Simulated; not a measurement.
## Collinear magnetic orders of NaFeO2

Wanted: the moments of NaFeO2 and the energy of each order that was tried.

Calculated with an electronic-structure code; LDA with U = 3.6 eV on Fe d; plane-wave spin-polarised DFT, collinear, default PAW files, self-consistent single point.

The database entry behind the starting cell differs from later determinations by our own check (an axis about 1.0 % short against later determinations), so it need not match the best structure at ambient conditions.

### 1. The structure

Symmetry: R-3m, No. 166, trigonal system. The conventional cell has a = 3.019 Å, b = 3.019 Å, c = 15.934 Å, α = 90.00°, β = 90.00°, γ = 120.00°. Nearest to Na lie 6 O at 2.49 Å. Nearest to Fe lie 6 O at 1.95 Å. O has 3 Fe at 1.95 Å and 3 Na at 2.49 Å nearest. Farther neighbours and most contacts between anions are not listed.

### 2. Run 1 (ferro +)

The density is converged from the given moments; the state reached depends on that start.

All moments start parallel, the simplest order.

Contents of input.yaml:

```yaml
crystal:
  lattice:
    - [1.5093688722, 0.8714345246, 5.311356463]
    - [-1.5093688722, 0.8714345246, 5.311356463]
    - [0.0, -1.7428690493, 5.311356463]
  atoms:
    - { symbol: Na, position: [0.0, 0.0, 0.0] }
    - { symbol: Fe, position: [0.5, 0.5, 0.5], spin: 4.0 }
    - { symbol: O, position: [0.778, 0.778, 0.778] }
    - { symbol: O, position: [0.222, 0.222, 0.222] }
magnetization:
  spin_polarized: true
kpoints:
  mp_grid: { grid: [10, 10, 10] }
hamiltonian:
  xc: lda
  hubbard: { sites: [{ species: Fe, l: d, u_eff: 3.6 }] }
scf:
  occupations: { method: fermi_dirac, width: 0.02 }
checkpoint:
  write: ground.run
  compress: false
  write_wavefunctions: false
  write_every: 100000
```

Run with:

```console
$ dft run input.yaml --threads 2 --pin off --max-ram 5120MiB --backend cpu --events-out ev --progress --plain --runs-dir out
```

Numbers of over 12 decimals in the logs are rounded to 6 here.

The log of the run:

```text
basis.fft_grid_basis auto: the FFT boxes are laid along the combinations [[1, 0, -1], [0, 1, -1], [0, 0, 1]] of the cell's own vectors, 3.019, 3.019 and 5.590 Å long. The dense box has 24×24×40 points. Along the cell's own vectors, as sized, it would have 40×40×40, 2.78 times as many. Of the 12 symmetry operations that the crystal satisfies within crystal.symmetry.tolerance (time reversal apart; of a slab, those that [...]
Na: projections on atomic orbitals take those of the free atom [He] 2s2 2p6 3s1, of charge +0.00 (hamiltonian.pseudopotentials.projection_atoms); the dataset's partial waves leave at most 1.8e-8 of an orbital's norm unspanned inside its sphere
Fe: projections on atomic orbitals take those of the free atom [Ne] 3s2 3p6 3d6 4s2, of charge +0.00 (hamiltonian.pseudopotentials.projection_atoms); the dataset's partial waves leave at most 1.1e-6 of an orbital's norm unspanned inside its sphere
O: projections on atomic orbitals take those of the free atom [He] 2s2 2p4, of charge +0.00 (hamiltonian.pseudopotentials.projection_atoms); the dataset's partial waves leave at most 1.9e-8 of an orbital's norm unspanned inside its sphere
Engine: dft, aarch64-unknown-linux-gnu
Pseudopotentials: kind: paw
Pseudopotential: Na, paw, valence charge 9, recommended cutoff 420 eV (normal), Na.paw
Pseudopotential: Fe, paw, valence charge 16, recommended cutoff 420 eV (normal), Fe.paw
Pseudopotential: O, paw, valence charge 6, recommended cutoff 420 eV (normal), O.paw
Functional definition: SPW92
  exchange = slater_x
  correlation = pw_c
Crystal: 4 atoms, lattice volume = 41.917 Å³
Basis set: ecut = 420 eV, 803 PW (Γ), FFT grids on a1−a3, a2−a3, a3
Bands: 25, of which v1, the nominal top of the filled ones, is band 19 counted from 1 (18 counted from 0)
Symmetry: 12 space group operations
Space group: R-3m (ITA 166), of the structure as read, at distance tolerance 3.5e-5 Å
Magnetic group: BNS 166.97 (UNI 1327), of the structure as read, at distance tolerance 3.5e-5 Å
k-points: 116 of 1000
Non-local potential: Na, projectors of the file, l = 0: 3, l = 1: 2, l = 2: 1
Non-local potential: Fe, projectors of the file, l = 0: 3, l = 1: 2, l = 2: 3, l = 3: 1
Non-local potential: O, projectors of the file, l = 0: 2, l = 1: 2, l = 2: 1
PAW form: soft (Blöchl's): semilocal exchange-correlation on the pseudo side does not see the compensation charge
PAW frozen core: Na, regenerated for the run's functional, and the local potential with it (the file was generated under x = pbe(κ = 0.804, μ = 0.219515), c = pbe(β = 0.066725))
PAW frozen core: Fe, regenerated for the run's functional, and the local potential with it (the file was generated under x = pbe(κ = 0.804, μ = 0.219515), c = pbe(β = 0.066725))
PAW frozen core: O, regenerated for the run's functional, and the local potential with it (the file was generated under x = pbe(κ = 0.804, μ = 0.219515), c = pbe(β = 0.066725))
PAW one-centre angular grid: Na, 110 points (default); XC on 64 Gauss nodes
PAW one-centre angular grid: Fe, 590 points (default); XC on 64 Gauss nodes
PAW one-centre angular grid: O, 110 points (default); XC on 64 Gauss nodes
Initial density: superposition of atomic densities (chi_scale 0.1, normalization cell, long waves kept (reshape's long-wave potential 0.18 eV rms))
Starting moments: Σ|m| = 4 μB on 1 of 4 sites
Initial wavefunctions: pseudopotential atomic-orbital guess
Functional: x = slater, c = lda
SCF iter   1: F=—  HF=-6995.737987 eV  |F-HF|=—  |Δ(HF+E_count)|=         —  Δρ=6.66e-2 (↑5.17e-2 ↓6.66e-2)  dr2=4.19e0  dr2_m=1.51e-1  M=4.116 μB ∫|m|=4.116 μB  β_m=1.00  ethr=3.10e-3  ⟨swp⟩=5.1  Hψ=22384  notcnv=0
preconditioner: auto → Kerker (q_TF=auto, 2.672 Å⁻¹)  [metal: Δε(μ)=0.010 eV  Ē_g=17.031 eV  σ=0.020 eV  W_gap=0.12  n_scr=16 (ndim 8)  ℏωp=29.8 eV  f_vac=0.000  D(μ)=5.19/eV (n_scr^D=68)]
spin=Collinear: Kerker preconditioning applied to the charge; magnetization (m = ρ↑ − ρ↓) channel mixes plain (no charge-response kernel on spin).
SCF iter   2: F=—  HF=-6995.388111 eV  |F-HF|=—  |Δ(HF+E_count)|=   3.50e-1  Δρ=6.29e-2 (↑4.60e-2 ↓6.29e-2)  dr2=1.43e0  dr2_m=9.13e-1  M=4.980 μB ∫|m|=4.980 μB  β_m=1.00  ethr=3.10e-3  ⟨swp⟩=3.2  Hψ=12251  notcnv=0  defer=281
SCF iter   3: F=—  HF=-6995.152781 eV  |F-HF|=—  |Δ(HF+E_count)|=   2.35e-1  Δρ=1.98e-2 (↑1.91e-2 ↓1.98e-2)  dr2=9.82e-1  dr2_m=1.99e-3  M=5.000 μB ∫|m|=5.000 μB  β_m=1.00  ethr=3.10e-3  ⟨swp⟩=2.0  Hψ=8046  notcnv=0  defer=293
SCF iter   4: F=—  HF=-6995.176886 eV  |F-HF|=—  |Δ(HF+E_count)|=   2.41e-2  Δρ=2.08e-2 (↑1.12e-2 ↓2.08e-2)  dr2=3.10e-1  dr2_m=1.73e-2  M=4.981 μB ∫|m|=4.981 μB  β_m=0.30  ethr=2.66e-3  ⟨swp⟩=2.7  Hψ=10446  notcnv=0  defer=293
SCF iter   5: F=—  HF=-6995.222757 eV  |F-HF|=—  |Δ(HF+E_count)|=   4.59e-2  Δρ=7.99e-3 (↑7.99e-3 ↓7.71e-3)  dr2=1.26e-1  dr2_m=4.79e-4  M=5.000 μB ∫|m|=5.000 μB  β_m=1.00  ethr=8.38e-4  ⟨swp⟩=2.5  Hψ=12082  notcnv=0  defer=311
SCF iter   6: F=—  HF=-6995.255882 eV  |F-HF|=—  |Δ(HF+E_count)|=   3.31e-2  Δρ=6.67e-3 (↑6.67e-3 ↓4.55e-3)  dr2=4.57e-2  dr2_m=5.91e-4  M=5.000 μB ∫|m|=5.000 μB  β_m=0.30  ethr=3.40e-4  ⟨swp⟩=2.1  Hψ=6966  notcnv=0  defer=334
SCF iter   7: F=—  HF=-6995.275893 eV  |F-HF|=—  |Δ(HF+E_count)|=   2.00e-2  Δρ=6.23e-3 (↑2.59e-3 ↓6.23e-3)  dr2=1.60e-2  dr2_m=4.19e-3  M=5.000 μB ∫|m|=5.000 μB  β_m=0.30  ethr=1.24e-4  ⟨swp⟩=2.5  Hψ=10019  notcnv=0  defer=338
SCF iter   8: F=—  HF=-6995.287874 eV  |F-HF|=—  |Δ(HF+E_count)|=   1.20e-2  Δρ=2.24e-3 (↑2.24e-3 ↓1.54e-3)  dr2=7.32e-4  dr2_m=1.12e-3  M=5.000 μB ∫|m|=5.000 μB  β_m=1.00  ethr=4.32e-5  ⟨swp⟩=3.0  Hψ=10778  notcnv=0  defer=338
SCF iter   9: F=—  HF=-6995.296116 eV  |F-HF|=—  |Δ(HF+E_count)|=   8.24e-3  Δρ=9.01e-4 (↑9.01e-4 ↓7.26e-4)  dr2=3.68e-4  dr2_m=4.28e-5  M=5.000 μB ∫|m|=5.000 μB  β_m=0.30  ethr=1.98e-6  ⟨swp⟩=2.0  Hψ=10157  notcnv=0  defer=338
SCF iter  10: F=—  HF=-6995.300596 eV  |F-HF|=—  |Δ(HF+E_count)|=   4.48e-3  Δρ=6.68e-4 (↑4.30e-4 ↓6.68e-4)  dr2=3.51e-4  dr2_m=2.93e-5  M=5.000 μB ∫|m|=5.000 μB  β_m=1.00  ethr=9.95e-7  ⟨swp⟩=2.0  Hψ=10855  notcnv=0  defer=338
SCF iter  11: F=—  HF=-6995.302129 eV  |F-HF|=—  |Δ(HF+E_count)|=   1.53e-3  Δρ=3.74e-4 (↑1.87e-4 ↓3.74e-4)  dr2=5.22e-5  dr2_m=1.78e-5  M=5.000 μB ∫|m|=5.000 μB  β_m=0.30  ethr=9.47e-7  ⟨swp⟩=2.1  Hψ=8152  notcnv=0  defer=338
Mixer restart at iter 11: flushing history
spin-set hold released at iteration 11 (settled: charge residual and site-moment steps within their bounds): the magnetisation degrees of freedom join the quasi-Newton model from the next iteration; the mixer history was flushed
SCF iter  12: F=—  HF=-6995.303067 eV  |F-HF|=—  |Δ(HF+E_count)|=   9.38e-4  Δρ=2.42e-4 (↑1.73e-4 ↓2.42e-4)  dr2=2.48e-5  dr2_m=1.09e-5  M=5.000 μB ∫|m|=5.000 μB  β_m=0.65  ethr=1.41e-7  ⟨swp⟩=2.0  Hψ=10448  notcnv=0  defer=338
SCF iter  13: F=—  HF=-6995.304077 eV  |F-HF|=—  |Δ(HF+E_count)|=   1.01e-3  Δρ=3.17e-4 (↑1.25e-4 ↓3.17e-4)  dr2=5.17e-5  dr2_m=6.28e-6  M=5.000 μB ∫|m|=5.000 μB  β_m=0.56  ethr=6.71e-8  ⟨swp⟩=2.0  Hψ=10184  notcnv=0  defer=338
SCF iter  14: F=—  HF=-6995.304070 eV  |F-HF|=—  |Δ(HF+E_count)|=   6.95e-6  Δρ=9.19e-5 (↑6.16e-5 ↓9.19e-5)  dr2=4.09e-6  dr2_m=1.40e-6  M=5.000 μB ∫|m|=5.000 μB  β_m=0.78  ethr=6.71e-8  ⟨swp⟩=2.0  Hψ=9396  notcnv=0  defer=338
SCF iter  15: F=—  HF=-6995.304072 eV  |F-HF|=—  |Δ(HF+E_count)|=   1.52e-6  Δρ=2.35e-5 (↑1.75e-5 ↓2.35e-5)  dr2=9.37e-7  dr2_m=3.35e-8  M=5.000 μB ∫|m|=5.000 μB  β_m=0.88  ethr=1.11e-8  ⟨swp⟩=1.8  Hψ=7265  notcnv=0  defer=338
SCF iter  16: F=—  HF=-6995.304072 eV  |F-HF|=—  |Δ(HF+E_count)|=   2.14e-9  Δρ=1.40e-5 (↑1.04e-5 ↓1.40e-5)  dr2=3.84e-7  dr2_m=8.04e-9  M=5.000 μB ∫|m|=5.000 μB  β_m=0.94  ethr=2.53e-9  ⟨swp⟩=2.1  Hψ=8746  notcnv=0  defer=338
SCF iter  17: F=—  HF=-6995.304072 eV  |F-HF|=—  |Δ(HF+E_count)|=   3.75e-8  Δρ=6.98e-6 (↑6.34e-6 ↓6.98e-6)  dr2=1.04e-7  dr2_m=6.92e-10  M=5.000 μB ∫|m|=5.000 μB  β_m=0.90  ethr=1.04e-9  ⟨swp⟩=2.7  Hψ=9315  notcnv=0  defer=338
SCF iter  18: F=-6995.304071 eV  HF=-6995.304072 eV  |F-HF|=1.44e-8  |Δ(HF+E_count)|=   2.73e-8  Δρ=2.95e-6 (↑1.65e-6 ↓2.95e-6)  dr2=1.82e-8  dr2_m=6.63e-10  M=5.000 μB ∫|m|=5.000 μB  ethr=2.70e-10  ⟨swp⟩=2.0  Hψ=10788  notcnv=0
SCF 1 converged in 18 iterations: F = -6995.304071 eV  dr2 = 1.82e-8
  greatest PAW one-centre occupation: 1.004 electrons in one spin orbital (limit 2), on the Fe atom at site 1 (counted from 0), in its partial waves of l = 1
SCF converged after 18 iterations
Magnetization: 5.0000 μB (21.0000 up, 16.0000 down)
Absolute magnetization: 5.0001 μB (∫|ρ↑−ρ↓|, with the PAW one-centre terms)
Spin contamination: 0.0035 ħ² per cell (⟨S²⟩ above its minimum at these occupations)
Per-site moments (μB) at R_I (Å): [(0.010644, 1.025844), (3.837183, 0.805692), (0.324509, 0.805692), (0.324509, 0.805692)]
Free energy (F): -6995.304071 eV
Harris-Foulkes:  -6995.304072 eV  (|F-HF|=1.44e-8)
Internal energy: -6995.304071 eV  (E = F + TS)
E sigma→0 (E₀):  -6995.304071 eV
Fermi energy:    10.202235 eV
--- Per-component energies (eV) ---
  E_band       = -532.202794
  E_kinetic    = 810.872903
  E_local      = -4775.402096  (includes V_loc(G=0)·N_el)
  E_nonlocal   = 446.811944
  E_hartree    = 1894.692206
  E_xc         = -299.317906
  E_vxc        = -386.482636  (∫ρ·V_xc dr)
  E_hubbard    = 1.271055  (on-site DFT+U / exact-exchange correction)
  E_vhub       = -8.023947  (the Hubbard potential's part of the band-sum identity)
  E_paw        = -1844.273854  (= ΣΔE_a)
  E_vpaw       = -409.372274  (= ΣTr[D̂ρ^β])
  E_aug_tail   = 0.006092  (compensation charges beyond the density's cutoff)
  E_ewald      = -3230.700684
  E_core_change = 0.736269  (= ΣΔE_core)
  E_smearing   = -0.000000  (= −TS)
  E_closure    = -0.000000  (closes the sum)
  Σ components = -6995.304071   (vs F -6995.304071, Δ=0.00e0)
Occupation matrices written to <dir>
```

Elapsed: 12 s, on 2 threads of Arm Neoverse V1, shared host; peak memory 0.48 GiB.

Site moment by atom:

```
atom  site moment (μB)
 Na1              0.01
 Fe2              3.84
  O3              0.32
  O4              0.32
```

The run ends ferromagnetic, with moments up to 3.84 μB.

### 3. Start 2: antiferro q=(0,1/2,1/2) +−

Wavevectors q are in fractions of the reciprocal vectors of the first cell as typed.

Opposed moments come next; the k mesh has the same density, so that energies compare.

To compare like with like, the orbital state of the lowest run so far is carried over.

This order needs a doubled cell of 8 atoms.

Contents of input.yaml:

```yaml
crystal:
  lattice:
    - [1.5093688722, 0.8714345246, 5.311356463]
    - [-3.0187377444, 1.7428690492, 10.622712926]
    - [-1.5093688722, -0.8714345247, 10.622712926]
  atoms:
    - { symbol: Na, position: [0.0, 0.0, 0.0] }
    - { symbol: Na, position: [0.0, 0.5, 0.0] }
    - { symbol: Fe, position: [0.5, 0.0, 0.5], spin: 4.0 }
    - { symbol: Fe, position: [0.5, 0.5, 0.5], spin: -4.0 }
    - { symbol: O, position: [0.778, 0.0, 0.778] }
    - { symbol: O, position: [0.778, 0.5, 0.778] }
    - { symbol: O, position: [0.222, 0.0, 0.222] }
    - { symbol: O, position: [0.222, 0.5, 0.222] }
magnetization:
  spin_polarized: true
kpoints:
  mp_grid: { grid: [10, 5, 10] }
hamiltonian:
  xc: lda
  hubbard:
    occupation_matrices:
      a1_more:
        matrix:
          - [0.9959, 0.0, 0.0, 0.0, 0.0]
          - [0.0, 0.996, 0.0, 0.0, 0.0024]
          - [0.0, 0.0, 0.996, 0.0024, 0.0]
          - [0.0, 0.0, 0.0024, 0.9953, 0.0]
          - [0.0, 0.0024, 0.0, 0.0, 0.9953]
      a1_less:
        matrix:
          - [0.1005, 0.0, 0.0, 0.0, 0.0]
          - [0.0, 0.2108, 0.0, 0.0, -0.0988]
          - [0.0, 0.0, 0.2108, -0.0988, 0.0]
          - [0.0, 0.0, -0.0988, 0.1846, 0.0]
          - [0.0, -0.0988, 0.0, 0.0, 0.1846]
    sites:
      - { site: 2, l: d, u_eff: 3.6, starting_ns: [{ spin: up, occupation_matrix: a1_more }, { spin: down, occupation_matrix: a1_less }] }
      - { site: 3, l: d, u_eff: 3.6, starting_ns: [{ spin: up, occupation_matrix: a1_less }, { spin: down, occupation_matrix: a1_more }] }
scf:
  occupations: { method: fermi_dirac, width: 0.02 }
  lower_state_search: "off"
checkpoint:
  write: ground.run
  compress: false
  write_wavefunctions: false
  write_every: 100000
```

The log of the run:

```text
[...]
Crystal: 8 atoms, lattice volume = 83.833 Å³
Basis set: ecut = 420 eV, 1631 PW (Γ), FFT grids on a1, a2−a3, −2a1+a3
Bands: 50, of which v1, the nominal top of the filled ones, is band 37 counted from 1 (36 counted from 0)
Symmetry: 4 space group operations
[...]
k-points: 156 of 500
[...]
Starting moments: Σ|m| = 8 μB on 2 of 8 sites
Starting magnetic order: antiferromagnet; a translation exchanges its spin sublattices: spin-degenerate at every k-point
[...]
SCF iter   1: F=—  HF=-13992.083039 eV  |F-HF|=—  |Δ(HF+E_count)|=         —  Δρ=5.49e-2 (↑5.49e-2 ↓5.49e-2)  dr2=6.68e0  dr2_m=3.59e-1  M=0.000 μB ∫|m|=8.005 μB  β_m=1.00  ethr=3.10e-3  ⟨swp⟩=5.9  Hψ=26506  notcnv=0  defer=85
[...]
spin=Collinear: Resta preconditioning applied to the charge; magnetization (m = ρ↑ − ρ↓) channel mixes plain (no charge-response kernel on spin).
SCF iter   2: F=—  HF=-13991.011327 eV  |F-HF|=—  |Δ(HF+E_count)|=    1.07e0  Δρ=3.45e-2 (↑3.45e-2 ↓3.45e-2)  dr2=2.12e0  dr2_m=5.15e-1  M=0.000 μB ∫|m|=8.783 μB  β_m=1.00  ethr=3.10e-3  ⟨swp⟩=3.1  Hψ=13806  notcnv=0  defer=904
[...]
SCF iter  11: F=—  HF=-13990.890600 eV  |F-HF|=—  |Δ(HF+E_count)|=   1.73e-3  Δρ=7.79e-5 (↑7.79e-5 ↓7.79e-5)  dr2=1.39e-5  dr2_m=5.23e-7  M=0.000 μB ∫|m|=8.672 μB  β_m=0.30  ethr=1.21e-8  ⟨swp⟩=2.0  Hψ=12501  notcnv=0  defer=1069
[...]
spin-set hold released at iteration 11 (site moments contracting): the magnetisation degrees of freedom join the quasi-Newton model from the next iteration; the mixer history was flushed
SCF iter  12: F=—  HF=-13990.891496 eV  |F-HF|=—  |Δ(HF+E_count)|=   8.95e-4  Δρ=5.80e-5 (↑5.80e-5 ↓5.80e-5)  dr2=1.03e-6  dr2_m=2.22e-6  M=0.000 μB ∫|m|=8.673 μB  β_m=0.65  ethr=1.21e-8  ⟨swp⟩=2.0  Hψ=12557  notcnv=0  defer=1069
[...]
SCF iter  18: F=-13990.892395 eV  HF=-13990.892395 eV  |F-HF|=8.41e-9  |Δ(HF+E_count)|=   4.86e-8  Δρ=1.95e-6 (↑1.95e-6 ↓1.95e-6)  dr2=8.61e-9  dr2_m=6.43e-10  M=0.000 μB ∫|m|=8.674 μB  ethr=2.89e-11  ⟨swp⟩=1.0  Hψ=20921  notcnv=0
SCF 1 converged in 18 iterations: F = -13990.892395 eV  dr2 = 8.61e-9
[...]
SCF converged after 18 iterations
an eigenvalue changed by more than its tolerance at an iteration that met the thresholds in force, so the SCF went on 2 times, its first undamped step at iteration 16: the last check found none over its tolerance
Magnetization: 0.0000 μB (37.0000 up, 37.0000 down)
Absolute magnetization: 8.6799 μB (∫|ρ↑−ρ↓|, with the PAW one-centre terms)
[...]
Per-site moments (μB) at R_I (Å): [(0.010016, 1.025844), (-0.010016, 1.025844), (3.739619, 0.805692), (-3.739619, 0.805692), (-0.086074, 0.805692), (0.086074, 0.805692), (-0.086074, 0.805692), (0.086074, 0.805692)]
Free energy (F): -13990.892395 eV
[...]
Internal energy: -13990.892395 eV  (E = F + TS)
E sigma→0 (E₀):  -13990.892395 eV
Fermi energy:    10.253934 eV
[...]
--- Specified on-site occupations, and those of the state reported ---
  electrons in the specified blocks: 11.7396 specified, 11.8365 found
  site 2 (l=d) ↓: largest change of an orbital's occupation 0.0500; electrons 0.8913 specified, 0.9627 found; spectral distance 0.0621
  site 3 (l=d) ↑: largest change of an orbital's occupation 0.0500; electrons 0.8913 specified, 0.9627 found; spectral distance 0.0621
[...]
Occupation matrices written to <dir>
```

Run time: 52 s. Hardware: 2 threads; peak memory 1.1 GiB; 94 s of CPU time.

Site moment by atom:

```
atom  site moment (μB)
 Na1              0.01
 Na2             -0.01
 Fe3              3.74
 Fe4             -3.74
  O5             -0.09
  O6              0.09
  O7             -0.09
  O8              0.09
```

The run ends antiferromagnetic, with moments up to 3.74 μB, 35.5 meV an atom below the first run in free energy.

### 4. Order 3, typed as antiferro q=(1/2,1/2,1/2) +−

The density is converged from the given moments; the state reached depends on that start.

The shells start from the occupation matrices of the lowest run so far, in the hope that the orders share one orbital state.

This order needs a doubled cell of 8 atoms.

This run holds the same structure in another cell (a 5.590 → 11.180 Å, b 11.180 → 10.765 Å, α 15.7 → 16.1°, β 27.5 → 15.7°, γ 31.3 → 15.7°).

Contents of input.yaml:

```yaml
crystal:
  lattice:
    - [3.0187377444, 1.7428690492, 10.622712926]
    - [0.0, 1.7428690492, 10.622712926]
    - [1.5093688722, -0.8714345247, 10.622712926]
  atoms:
    - { symbol: Na, position: [0.0, 0.0, 0.0] }
    - { symbol: Na, position: [0.5, 0.0, 0.0] }
    - { symbol: Fe, position: [0.75, 0.5, 0.5], spin: 4.0 }
    - { symbol: Fe, position: [0.25, 0.5, 0.5], spin: -4.0 }
    - { symbol: O, position: [0.611, 0.778, 0.778] }
    - { symbol: O, position: [0.111, 0.778, 0.778] }
    - { symbol: O, position: [0.889, 0.222, 0.222] }
    - { symbol: O, position: [0.389, 0.222, 0.222] }
magnetization:
  spin_polarized: true
kpoints:
  mp_grid: { grid: [5, 10, 10] }
hamiltonian:
  xc: lda
  hubbard:
    occupation_matrices:
      a1_more:
        matrix:
          - [0.9947, -0.0001, 0.0, 0.0002, 0.0004]
          - [-0.0001, 0.9901, 0.0021, -0.0013, 0.0063]
          - [0.0, 0.0021, 0.9876, 0.0079, -0.0013]
          - [0.0002, -0.0013, 0.0079, 0.991, 0.0009]
          - [0.0004, 0.0063, -0.0013, 0.0009, 0.9921]
      a1_less:
        matrix:
          - [0.1322, -0.0081, -0.0047, -0.0069, -0.0119]
          - [-0.0081, 0.2154, -0.0157, -0.0072, -0.0869]
          - [-0.0047, -0.0157, 0.2336, -0.0786, -0.0072]
          - [-0.0069, -0.0072, -0.0786, 0.1963, -0.0096]
          - [-0.0119, -0.0869, -0.0072, -0.0096, 0.1852]
    sites:
      - { site: 2, l: d, u_eff: 3.6, starting_ns: [{ spin: up, occupation_matrix: a1_more }, { spin: down, occupation_matrix: a1_less }] }
      - { site: 3, l: d, u_eff: 3.6, starting_ns: [{ spin: up, occupation_matrix: a1_less }, { spin: down, occupation_matrix: a1_more }] }
scf:
  occupations: { method: fermi_dirac, width: 0.02 }
  lower_state_search: "off"
checkpoint:
  write: ground.run
  compress: false
  write_wavefunctions: false
  write_every: 100000
```

The log of the run:

```text
[...]
Free energy (F): -13990.612106 eV
[...]
Internal energy: -13990.612106 eV  (E = F + TS)
E sigma→0 (E₀):  -13990.612106 eV
Fermi energy:    10.204641 eV
[...]
--- Specified on-site occupations, and those of the state reported ---
  electrons in the specified blocks: 11.8364 specified, 11.7410 found
[...]
Occupation matrices written to <dir>
[key lines of the parts left out:]
SCF converged after 16 iterations
Magnetization: 0.0000 μB (37.0000 up, 37.0000 down)
```

Elapsed: 67 s, on 2 threads; peak memory 1.6 GiB; 2.1 min of CPU time.

Site moment by atom:

```
atom  site moment (μB)
 Na1              0.00
 Na2              0.00
 Fe3              3.84
 Fe4             -3.84
  O5             -0.32
  O6              0.32
  O7             -0.32
  O8              0.32
```

The run ends antiferromagnetic, with moments up to 3.84 μB, 0.495 meV an atom below the first run in free energy.

(Continued in part 2 of 2.)

[Logs and program files are shortened in this print: banners, set-up blocks, solver, clock and traceback lines can be left out without a mark of their own.]

[Logs are printed without paths, hosts, clocks, repeated set-up lines and the standing remarks that a program may print on its own settings, such as how far it seeks lower states.]

[Hosts, paths, dates, database ids (printed as entryN), source tags and the programs' standing remarks are cut or masked in the printed files.]

[Where a cell is said to come from a database of computed structures, the database is the Materials Project.]
